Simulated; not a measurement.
**Collinear magnetic orders of CeCuSn**

Aim: find out whether CeCuSn carries moments, and which collinear order costs least.

Program: an electronic-structure code. Level of theory: PBE with U = 6 eV on Ce f; plane-wave spin-polarised DFT, collinear, default PAW files, self-consistent single point. Results are calculated unless marked as measured.

Most raw output is cut from this account.

In doubt: a part-filled 4f shell, where there is one, can sit in one of many states, so energies may not be the lowest and differences between runs may mislead.

### Step 1. Set-up

Symmetry: P6_3mc, No. 186, hexagonal system. Conventional cell: a = 4.583 Å, b = 4.583 Å, c = 7.687 Å, α = 90.00°, β = 90.00°, γ = 120.00°. Nearest to Ce lie 3 Cu at 3.03 Å and 6 Sn at 3.22 to 3.33 Å. Cu has 3 Sn at 2.70 Å and 3 Ce at 3.03 Å nearest. Sn has 4 Cu at 2.70 to 3.31 Å and 6 Ce at 3.22 to 3.33 Å nearest. Farther neighbours are not listed.

### Step 2. Start 1: ferro ++

The first start has every moment pointing the same way.

input.yaml reads:

```yaml
crystal:
  lattice:
    - [4.5826714591, 0.0, 0.0]
    - [-2.2913357295, 3.9687099008, 0.0]
    - [0.0, 0.0, 7.68721948]
  atoms:
    - { symbol: Ce, position: [0.0, 0.0, 0.98769657], spin: 1.0 }
    - { symbol: Ce, position: [0.0, 0.0, 0.48769657], spin: 1.0 }
    - { symbol: Cu, position: [0.33333333, 0.66666667, 0.29465035] }
    - { symbol: Cu, position: [0.66666667, 0.33333333, 0.79465035] }
    - { symbol: Sn, position: [0.66666667, 0.33333333, 0.22529772] }
    - { symbol: Sn, position: [0.33333333, 0.66666667, 0.72529772] }
magnetization:
  spin_polarized: true
kpoints:
  mp_grid: { grid: [12, 12, 6] }
hamiltonian:
  xc: pbe
  hubbard: { sites: [{ species: Ce, l: f, u_eff: 6.0 }] }
scf:
  occupations: { method: fermi_dirac, width: 0.05 }
checkpoint:
  write: ground.run
  compress: false
  write_wavefunctions: false
  write_every: 100000
```

On the command line:

```
> dft run input.yaml --threads 4 --pin off --max-ram 8192MiB --backend cpu --events-out ev --progress --plain --runs-dir out
```

Wall time 2.5 min (4 threads of Arm Neoverse V2, shared host); peak memory 1.7 GiB; 9.8 min of CPU time.

Site moment by atom:

| atom | site moment (μB) |
| --- | --- |
| Ce1 | 0.991 |
| Ce2 | 0.991 |
| Cu3 | -0.004 |
| Cu4 | -0.004 |
| Sn5 | -0.010 |
| Sn6 | -0.010 |

The run ends ferromagnetic, with moments up to 0.991 μB.

### Step 3. Order 2, typed as antiferro +−

Now an order with opposed moments, at the same cutoff and smearing.

To compare like with like, the orbital state of the lowest run so far is carried over.

input.yaml reads:

```yaml
crystal:
  lattice:
    - [4.5826714591, 0.0, 0.0]
    - [-2.2913357295, 3.9687099008, 0.0]
    - [0.0, 0.0, 7.68721948]
  atoms:
    - { symbol: Ce, position: [0.0, 0.0, 0.98769657], spin: 1.0 }
    - { symbol: Ce, position: [0.0, 0.0, 0.48769657], spin: -1.0 }
    - { symbol: Cu, position: [0.33333333, 0.66666667, 0.29465035] }
    - { symbol: Cu, position: [0.66666667, 0.33333333, 0.79465035] }
    - { symbol: Sn, position: [0.66666667, 0.33333333, 0.22529772] }
    - { symbol: Sn, position: [0.33333333, 0.66666667, 0.72529772] }
magnetization:
  spin_polarized: true
kpoints:
  mp_grid: { grid: [12, 12, 6] }
hamiltonian:
  xc: pbe
  hubbard:
    occupation_matrices:
      a0_more:
        matrix:
          - [0.5625, 0.0, 0.0, 0.0, 0.0, 0.0, 0.4896]
          - [0.0, 0.0047, 0.0, 0.0, 0.0006, 0.0, 0.0]
          - [0.0, 0.0, 0.0047, 0.0006, 0.0, 0.0, 0.0]
          - [0.0, 0.0, 0.0006, 0.0068, 0.0, 0.0, 0.0]
          - [0.0, 0.0006, 0.0, 0.0, 0.0068, 0.0, 0.0]
          - [0.0, 0.0, 0.0, 0.0, 0.0, 0.0039, 0.0]
          - [0.4896, 0.0, 0.0, 0.0, 0.0, 0.0, 0.4314]
      a0_less:
        matrix:
          - [0.002, 0.0, 0.0, 0.0, 0.0, 0.0, 0.0001]
          - [0.0, 0.0044, 0.0, 0.0, 0.0004, 0.0, 0.0]
          - [0.0, 0.0, 0.0044, 0.0004, 0.0, 0.0, 0.0]
          - [0.0, 0.0, 0.0004, 0.0062, 0.0, 0.0, 0.0]
          - [0.0, 0.0004, 0.0, 0.0, 0.0062, 0.0, 0.0]
          - [0.0, 0.0, 0.0, 0.0, 0.0, 0.0038, 0.0]
          - [0.0001, 0.0, 0.0, 0.0, 0.0, 0.0, 0.0035]
      a1_more:
        matrix:
          - [0.5625, 0.0, 0.0, 0.0, 0.0, 0.0, -0.4896]
          - [0.0, 0.0047, 0.0, 0.0, -0.0006, 0.0, 0.0]
          - [0.0, 0.0, 0.0047, -0.0006, 0.0, 0.0, 0.0]
          - [0.0, 0.0, -0.0006, 0.0068, 0.0, 0.0, 0.0]
          - [0.0, -0.0006, 0.0, 0.0, 0.0068, 0.0, 0.0]
          - [0.0, 0.0, 0.0, 0.0, 0.0, 0.0039, 0.0]
          - [-0.4896, 0.0, 0.0, 0.0, 0.0, 0.0, 0.4314]
      a1_less:
        matrix:
          - [0.002, 0.0, 0.0, 0.0, 0.0, 0.0, -0.0001]
          - [0.0, 0.0044, 0.0, 0.0, -0.0004, 0.0, 0.0]
          - [0.0, 0.0, 0.0044, -0.0004, 0.0, 0.0, 0.0]
          - [0.0, 0.0, -0.0004, 0.0062, 0.0, 0.0, 0.0]
          - [0.0, -0.0004, 0.0, 0.0, 0.0062, 0.0, 0.0]
          - [0.0, 0.0, 0.0, 0.0, 0.0, 0.0038, 0.0]
          - [-0.0001, 0.0, 0.0, 0.0, 0.0, 0.0, 0.0035]
    sites:
      - { site: 0, l: f, u_eff: 6.0, starting_ns: [{ spin: up, occupation_matrix: a0_more }, { spin: down, occupation_matrix: a0_less }] }
      - { site: 1, l: f, u_eff: 6.0, starting_ns: [{ spin: up, occupation_matrix: a1_less }, { spin: down, occupation_matrix: a1_more }] }
scf:
  occupations: { method: fermi_dirac, width: 0.05 }
  lower_state_search: "off"
checkpoint:
  write: ground.run
  compress: false
  write_wavefunctions: false
  write_every: 100000
output:
  write_density: true
  write_potential: true
  elf: true
  volumetric_format: npy
```

Wall time 2.5 min (4 threads); peak memory 1.7 GiB.

Site moment by atom:

| atom | site moment (μB) |
| --- | --- |
| Ce1 | 0.988 |
| Ce2 | -0.988 |
| Cu3 | -0.001 |
| Cu4 | 0.001 |
| Sn5 | -0.001 |
| Sn6 | 0.001 |

The run ends antiferromagnetic, with moments up to 0.988 μB, 0.757 meV an atom above the first run in free energy.

Spin density in the ac plane at fractional y = 0.333, with atoms of Cu and Sn within 0.2 Å of it.

Values in units of 1e-2 e/Å³, 23 rows by 14 columns, each cell a mean:
```
 0.2  1.1  1.9  1.2  0.3  0.1  0.1  0.0  0.0  0.0  0.0  0.0  0.1  0.1
 0.3  1.1  1.8  1.2  0.4  0.1  0.0  0.0  0.0  0.0  0.0  0.0  0.0  0.1
 0.2  0.6  0.8  0.6  0.3  0.1  0.0  0.0  0.0  0.0  0.0  0.0  0.0  0.1
 0.1  0.2  0.2  0.2  0.1  0.1  0.0  0.0  0.0  0.1  0.1  0.0  0.0  0.0
 0.0  0.1  0.1  0.1  0.0  0.0  0.0  0.0  0.0  0.1  0.1  0.0  0.0  0.0
 0.0  0.0  0.0  0.0  0.0  0.0  0.0  0.0  0.0  0.1  0.0  0.0  0.0  0.0
 0.0  0.0  0.0  0.0  0.0  0.0  0.0  0.0  0.0  0.0  0.0  0.0  0.0  0.0
-0.1 -0.1 -0.1 -0.1 -0.1  0.0  0.0  0.0  0.0  0.0  0.0  0.0  0.0  0.0
-0.1 -0.3 -0.5 -0.4 -0.2 -0.1  0.0  0.0  0.0  0.0  0.0  0.0  0.0 -0.1
-0.3 -0.8 -1.2 -0.9 -0.3 -0.1  0.0  0.0  0.0  0.0  0.0  0.0  0.0 -0.1
-0.3 -1.1 -2.0 -1.2 -0.4 -0.1 -0.1 -0.1 -0.1 -0.1 -0.1 -0.1 -0.1 -0.1
-0.1 -0.6 -1.2 -0.7 -0.2 -0.1 -0.2 -0.1 -0.1 -0.1 -0.1 -0.1 -0.2 -0.2
-0.1 -0.1 -0.2 -0.1 -0.1 -0.2 -0.2 -0.2 -0.1 -0.1 -0.1 -0.2 -0.2 -0.3
-0.2  0.0  0.0  0.0 -0.1 -0.3 -0.2 -0.2 -0.1  0.0 -0.1 -0.1 -0.2 -0.3
-0.1  0.0  0.0  0.0 -0.1 -0.1 -0.1 -0.1  0.0  0.1  0.0  0.0 -0.1 -0.1
-0.1  0.0  0.0  0.0 -0.1 -0.1  0.0  0.0  0.1  0.1  0.1  0.1  0.0  0.0
 0.0  0.0  0.0  0.0  0.0  0.0  0.0  0.1  0.0 -0.1  0.0  0.1  0.0  0.0
 0.0  0.0  0.0  0.0  0.0  0.0  0.0  0.0  0.0  0.0  0.0  0.0  0.0  0.0
 0.0  0.0  0.0  0.0  0.0  0.0  0.0  0.0  0.0  0.0  0.0 -0.1  0.0  0.0
 0.1  0.0  0.0  0.0  0.1  0.1  0.0 -0.1 -0.2 -0.1 -0.1 -0.1  0.0  0.1
 0.1  0.0  0.0  0.0  0.1  0.2  0.1  0.0 -0.2 -0.3 -0.2 -0.1  0.1  0.2
 0.1  0.0  0.0  0.0  0.1  0.2  0.2  0.0 -0.1 -0.2 -0.1  0.0  0.1  0.2
 0.1  0.2  0.6  0.3  0.1  0.2  0.1  0.1  0.0 -0.1 -0.1  0.0  0.1  0.2
```
Columns run along a (4.6 Å), rows up along c (7.7 Å). Atoms in or near the plane, at fractional coordinates: Cu at (0.67, 0.79), Sn at (0.67, 0.23).

Valence density in the ac plane at fractional y = 0.333, with atoms of Cu and Sn within 0.2 Å of it. It is the smooth field of the valence electrons, not physical close to the nuclei.

Values in e/Å³, 23 rows by 14 columns, each cell a mean:
```
 0  0  0  0  0  0  0  0  0  0  0  0  0  0
 0  0  0  0  0  0  0  0  0  0  0  0  0  0
 0  0  0  0  0  0  0  1  2  3  2  1  0  0
 0  0  0  0  0  0  0  2 10 25 16  3  0  0
 0  0  0  0  0  0  0  2 19 49 30  4  1  0
 0  0  0  0  0  0  0  1  9 21 13  2  0  0
 0  0  0  0  0  0  0  0  1  2  2  1  0  0
 0  0  0  0  0  0  0  0  0  0  0  0  0  0
 0  0  0  0  0  0  0  0  0  0  0  0  0  0
 0  0  0  0  0  0  0  0  0  0  0  0  0  0
 0  0  0  0  0  0  0  0  0  0  0  0  0  0
 0  0  0  0  0  0  0  0  0  0  0  0  0  0
 0  0  0  0  0  0  0  0  0  0  0  0  0  0
 0  0  0  0  0  0  0  0  0  0  0  0  0  0
 0  0  0  0  0  0  0  0  0  1  0  0  0  0
 0  0  0  0  0  0  0  1  2  2  2  1  0  0
 0  0  0  0  0  0  0  2  5  9  7  2  1  0
 0  0  0  0  0  0  1  2  8 14 10  3  1  0
 0  0  0  0  0  0  0  2  5  9  7  2  1  0
 0  0  0  0  0  0  0  1  2  3  2  1  0  0
 0  0  0  0  0  0  0  0  0  1  0  0  0  0
 0  0  0  0  0  0  0  0  0  0  0  0  0  0
 0  0  0  0  0  0  0  0  0  0  0  0  0  0
```
Columns run along a (4.6 Å), rows up along c (7.7 Å). Atoms in or near the plane, at fractional coordinates: Cu at (0.67, 0.79), Sn at (0.67, 0.23).

ELF in the ac plane at fractional y = 0.333, with atoms of Cu and Sn within 0.2 Å of it. It is the smooth field of the valence electrons, not physical close to the nuclei.

Values, 23 rows by 14 columns, each cell a mean:
```
0.11 0.19 0.26 0.19 0.11 0.12 0.22 0.29 0.28 0.26 0.27 0.30 0.25 0.15
0.14 0.16 0.19 0.16 0.13 0.17 0.24 0.22 0.17 0.16 0.16 0.20 0.24 0.20
0.22 0.18 0.17 0.18 0.21 0.26 0.24 0.19 0.20 0.24 0.22 0.19 0.22 0.26
0.37 0.34 0.31 0.33 0.36 0.35 0.22 0.21 0.39 0.62 0.48 0.23 0.20 0.30
0.46 0.46 0.44 0.45 0.47 0.38 0.21 0.22 0.53 0.84 0.67 0.26 0.19 0.32
0.50 0.48 0.46 0.47 0.49 0.41 0.22 0.19 0.36 0.55 0.44 0.21 0.19 0.35
0.48 0.46 0.44 0.45 0.48 0.43 0.27 0.18 0.20 0.23 0.22 0.18 0.23 0.39
0.40 0.39 0.37 0.38 0.40 0.39 0.31 0.22 0.19 0.19 0.19 0.21 0.28 0.36
0.25 0.25 0.25 0.25 0.25 0.26 0.25 0.22 0.20 0.20 0.20 0.21 0.23 0.25
0.14 0.17 0.19 0.17 0.14 0.13 0.14 0.14 0.15 0.15 0.15 0.14 0.14 0.13
0.11 0.18 0.23 0.19 0.12 0.08 0.08 0.09 0.11 0.11 0.11 0.10 0.08 0.08
0.11 0.18 0.23 0.19 0.12 0.08 0.09 0.13 0.17 0.19 0.18 0.14 0.10 0.09
0.12 0.15 0.18 0.15 0.12 0.12 0.18 0.26 0.33 0.35 0.34 0.28 0.20 0.13
0.17 0.15 0.15 0.14 0.16 0.22 0.35 0.42 0.41 0.40 0.40 0.42 0.37 0.26
0.28 0.22 0.20 0.21 0.26 0.37 0.44 0.39 0.33 0.32 0.33 0.37 0.43 0.40
0.39 0.30 0.27 0.29 0.36 0.46 0.41 0.32 0.26 0.21 0.24 0.31 0.38 0.47
0.45 0.35 0.31 0.34 0.42 0.48 0.36 0.25 0.08 0.02 0.05 0.21 0.33 0.45
0.47 0.37 0.33 0.36 0.44 0.47 0.34 0.21 0.03 0.00 0.01 0.16 0.31 0.43
0.43 0.33 0.28 0.31 0.40 0.46 0.35 0.26 0.08 0.02 0.05 0.21 0.33 0.43
0.30 0.19 0.15 0.17 0.27 0.41 0.39 0.32 0.24 0.19 0.22 0.31 0.37 0.42
0.16 0.10 0.09 0.09 0.13 0.27 0.42 0.41 0.35 0.33 0.34 0.39 0.42 0.32
0.11 0.12 0.14 0.12 0.10 0.16 0.35 0.49 0.50 0.49 0.50 0.50 0.39 0.21
0.11 0.17 0.23 0.17 0.10 0.11 0.26 0.42 0.50 0.51 0.50 0.45 0.31 0.15
```
Columns run along a (4.6 Å), rows up along c (7.7 Å). Atoms in or near the plane, at fractional coordinates: Cu at (0.67, 0.79), Sn at (0.67, 0.23).

### Step 4. Start 3: antiferro q=(0,1/2,1/2) +−+−

Wavevectors q are in fractions of the reciprocal vectors of the first cell as typed.

The shells start from the occupation matrices of the lowest run so far, in the hope that the orders share one orbital state.

This order needs a doubled cell of 12 atoms.

input.yaml, as its differences from that of step 3:

```diff
@@ -3,11 +3,17 @@
     - [4.5826714591, 0.0, 0.0]
-    - [-2.2913357295, 3.9687099008, 0.0]
-    - [0.0, 0.0, 7.68721948]
+    - [-4.582671459, 7.9374198016, 0.0]
+    - [-2.2913357295, 3.9687099008, 7.68721948]
   atoms:
-    - { symbol: Ce, position: [0.0, 0.0, 0.98769657], spin: 1.0 }
-    - { symbol: Ce, position: [0.0, 0.0, 0.48769657], spin: -1.0 }
-    - { symbol: Cu, position: [0.33333333, 0.66666667, 0.29465035] }
-    - { symbol: Cu, position: [0.66666667, 0.33333333, 0.79465035] }
-    - { symbol: Sn, position: [0.66666667, 0.33333333, 0.22529772] }
-    - { symbol: Sn, position: [0.33333333, 0.66666667, 0.72529772] }
+    - { symbol: Ce, position: [0.0, 0.506151715, 0.98769657], spin: 1.0 }
+    - { symbol: Ce, position: [0.0, 0.006151715, 0.98769657], spin: -1.0 }
+    - { symbol: Ce, position: [0.0, 0.756151715, 0.48769657], spin: 1.0 }
+    - { symbol: Ce, position: [0.0, 0.256151715, 0.48769657], spin: -1.0 }
+    - { symbol: Cu, position: [0.33333333, 0.18600816, 0.29465035] }
+    - { symbol: Cu, position: [0.33333333, 0.68600816, 0.29465035] }
+    - { symbol: Cu, position: [0.66666667, 0.76934149, 0.79465035] }
+    - { symbol: Cu, position: [0.66666667, 0.26934149, 0.79465035] }
+    - { symbol: Sn, position: [0.66666667, 0.054017805, 0.22529772] }
+    - { symbol: Sn, position: [0.66666667, 0.554017805, 0.22529772] }
+    - { symbol: Sn, position: [0.33333333, 0.970684475, 0.72529772] }
+    - { symbol: Sn, position: [0.33333333, 0.470684475, 0.72529772] }
 magnetization:
@@ -15,3 +21,3 @@
 kpoints:
-  mp_grid: { grid: [12, 12, 6] }
+  mp_grid: { grid: [12, 6, 12] }
 hamiltonian:
@@ -58,3 +64,5 @@
       - { site: 0, l: f, u_eff: 6.0, starting_ns: [{ spin: up, occupation_matrix: a0_more }, { spin: down, occupation_matrix: a0_less }] }
-      - { site: 1, l: f, u_eff: 6.0, starting_ns: [{ spin: up, occupation_matrix: a1_less }, { spin: down, occupation_matrix: a1_more }] }
+      - { site: 1, l: f, u_eff: 6.0, starting_ns: [{ spin: up, occupation_matrix: a0_less }, { spin: down, occupation_matrix: a0_more }] }
+      - { site: 2, l: f, u_eff: 6.0, starting_ns: [{ spin: up, occupation_matrix: a1_more }, { spin: down, occupation_matrix: a1_less }] }
+      - { site: 3, l: f, u_eff: 6.0, starting_ns: [{ spin: up, occupation_matrix: a1_less }, { spin: down, occupation_matrix: a1_more }] }
 scf:
@@ -67,6 +75 @@
   write_every: 100000
-output:
-  write_density: true
-  write_potential: true
-  elf: true
-  volumetric_format: npy
```

The job ended after 0.66 s (4 threads; peak memory 0.29 GiB).

The input was rejected at the start.

The program's message: “Error: memory limit exceeded: the `scf loop` phase of `preliminary scf` needs 8.29 GiB against the run's memory maximum of 8.00 GiB; largest carriers: wavefunctions 4.38 GiB, hubbard atomic tables 2.8 …”

The program's reason: memory limit exceeded: the `scf loop` phase of `preliminary scf` needs 8.29 GiB against the run's memory maximum of 8.00 GiB.

### Step 5. Start 4: antiferro q=(0,0,1/2) +−+−

The density is converged from the given moments; the state reached depends on that start.

The shells start from the occupation matrices of the lowest run so far, in the hope that the orders share one orbital state.

This order needs a doubled cell of 12 atoms.

input.yaml, the sections that differ from step 4:

```yaml
crystal:
  lattice:
    - [4.5826714591, 0.0, 0.0]
    - [-2.2913357295, 3.9687099008, 0.0]
    - [0.0, 0.0, 15.37443896]
  atoms:
    - { symbol: Ce, position: [0.0, 0.0, 0.493848285], spin: 1.0 }
    - { symbol: Ce, position: [0.0, 0.0, 0.993848285], spin: -1.0 }
    - { symbol: Ce, position: [0.0, 0.0, 0.243848285], spin: 1.0 }
    - { symbol: Ce, position: [0.0, 0.0, 0.743848285], spin: -1.0 }
    - { symbol: Cu, position: [0.33333333, 0.66666667, 0.147325175] }
    - { symbol: Cu, position: [0.33333333, 0.66666667, 0.647325175] }
    - { symbol: Cu, position: [0.66666667, 0.33333333, 0.397325175] }
    - { symbol: Cu, position: [0.66666667, 0.33333333, 0.897325175] }
    - { symbol: Sn, position: [0.66666667, 0.33333333, 0.11264886] }
    - { symbol: Sn, position: [0.66666667, 0.33333333, 0.61264886] }
    - { symbol: Sn, position: [0.33333333, 0.66666667, 0.36264886] }
    - { symbol: Sn, position: [0.33333333, 0.66666667, 0.86264886] }
kpoints:
  mp_grid: { grid: [12, 12, 3] }
# magnetization, hamiltonian, scf, checkpoint: as in step 4
```

Run time: 3.2 min. Hardware: 4 threads; peak memory 2.9 GiB.

The run ends antiferromagnetic, with moments up to 0.993 μB, 0.417 meV an atom above the first run in free energy.

### Step 6. Run 5 (antiferro q=(0,1/2,0) +−−+)

The shells start from the occupation matrices of the lowest run so far, in the hope that the orders share one orbital state.

This order needs a doubled cell of 12 atoms.

This run holds the same structure in another cell (b 4.583 → 9.165 Å, c 15.374 → 7.687 Å).

input.yaml, as its differences from that of step 5:

```diff
@@ -3,17 +3,17 @@
     - [4.5826714591, 0.0, 0.0]
-    - [-2.2913357295, 3.9687099008, 0.0]
-    - [0.0, 0.0, 15.37443896]
+    - [-4.582671459, 7.9374198016, 0.0]
+    - [0.0, 0.0, 7.68721948]
   atoms:
-    - { symbol: Ce, position: [0.0, 0.0, 0.493848285], spin: 1.0 }
-    - { symbol: Ce, position: [0.0, 0.0, 0.993848285], spin: -1.0 }
-    - { symbol: Ce, position: [0.0, 0.0, 0.243848285], spin: 1.0 }
-    - { symbol: Ce, position: [0.0, 0.0, 0.743848285], spin: -1.0 }
-    - { symbol: Cu, position: [0.33333333, 0.66666667, 0.147325175] }
-    - { symbol: Cu, position: [0.33333333, 0.66666667, 0.647325175] }
-    - { symbol: Cu, position: [0.66666667, 0.33333333, 0.397325175] }
-    - { symbol: Cu, position: [0.66666667, 0.33333333, 0.897325175] }
-    - { symbol: Sn, position: [0.66666667, 0.33333333, 0.11264886] }
-    - { symbol: Sn, position: [0.66666667, 0.33333333, 0.61264886] }
-    - { symbol: Sn, position: [0.33333333, 0.66666667, 0.36264886] }
-    - { symbol: Sn, position: [0.33333333, 0.66666667, 0.86264886] }
+    - { symbol: Ce, position: [0.0, 0.0, 0.98769657], spin: 1.0 }
+    - { symbol: Ce, position: [0.0, 0.5, 0.98769657], spin: -1.0 }
+    - { symbol: Ce, position: [0.0, 0.0, 0.48769657], spin: -1.0 }
+    - { symbol: Ce, position: [0.0, 0.5, 0.48769657], spin: 1.0 }
+    - { symbol: Cu, position: [0.33333333, 0.333333335, 0.29465035] }
+    - { symbol: Cu, position: [0.33333333, 0.833333335, 0.29465035] }
+    - { symbol: Cu, position: [0.66666667, 0.166666665, 0.79465035] }
+    - { symbol: Cu, position: [0.66666667, 0.666666665, 0.79465035] }
+    - { symbol: Sn, position: [0.66666667, 0.166666665, 0.22529772] }
+    - { symbol: Sn, position: [0.66666667, 0.666666665, 0.22529772] }
+    - { symbol: Sn, position: [0.33333333, 0.333333335, 0.72529772] }
+    - { symbol: Sn, position: [0.33333333, 0.833333335, 0.72529772] }
 magnetization:
@@ -21,3 +21,3 @@
 kpoints:
-  mp_grid: { grid: [12, 12, 3] }
+  mp_grid: { grid: [12, 6, 6] }
 hamiltonian:
@@ -65,4 +65,4 @@
       - { site: 1, l: f, u_eff: 6.0, starting_ns: [{ spin: up, occupation_matrix: a0_less }, { spin: down, occupation_matrix: a0_more }] }
-      - { site: 2, l: f, u_eff: 6.0, starting_ns: [{ spin: up, occupation_matrix: a1_more }, { spin: down, occupation_matrix: a1_less }] }
-      - { site: 3, l: f, u_eff: 6.0, starting_ns: [{ spin: up, occupation_matrix: a1_less }, { spin: down, occupation_matrix: a1_more }] }
+      - { site: 2, l: f, u_eff: 6.0, starting_ns: [{ spin: up, occupation_matrix: a1_less }, { spin: down, occupation_matrix: a1_more }] }
+      - { site: 3, l: f, u_eff: 6.0, starting_ns: [{ spin: up, occupation_matrix: a1_more }, { spin: down, occupation_matrix: a1_less }] }
 scf:
```

Elapsed: 4.3 min, on 4 threads; peak memory 4.8 GiB.

The run was cut off at the time limit after its SCF loop had closed; no result of it is taken.

(Continued in part 2 of 2.)

[Logs and program files are shortened in this print: banners, set-up blocks, solver, clock and traceback lines can be left out without a mark of their own.]

[Logs are printed without paths, hosts, clocks, repeated set-up lines and the standing remarks that a program may print on its own settings, such as how far it seeks lower states.]

[Hosts, paths, dates, database ids (printed as entryN), source tags and the programs' standing remarks are cut or masked in the printed files.]

[Where a cell is said to come from a database of computed structures, the database is the Materials Project.]
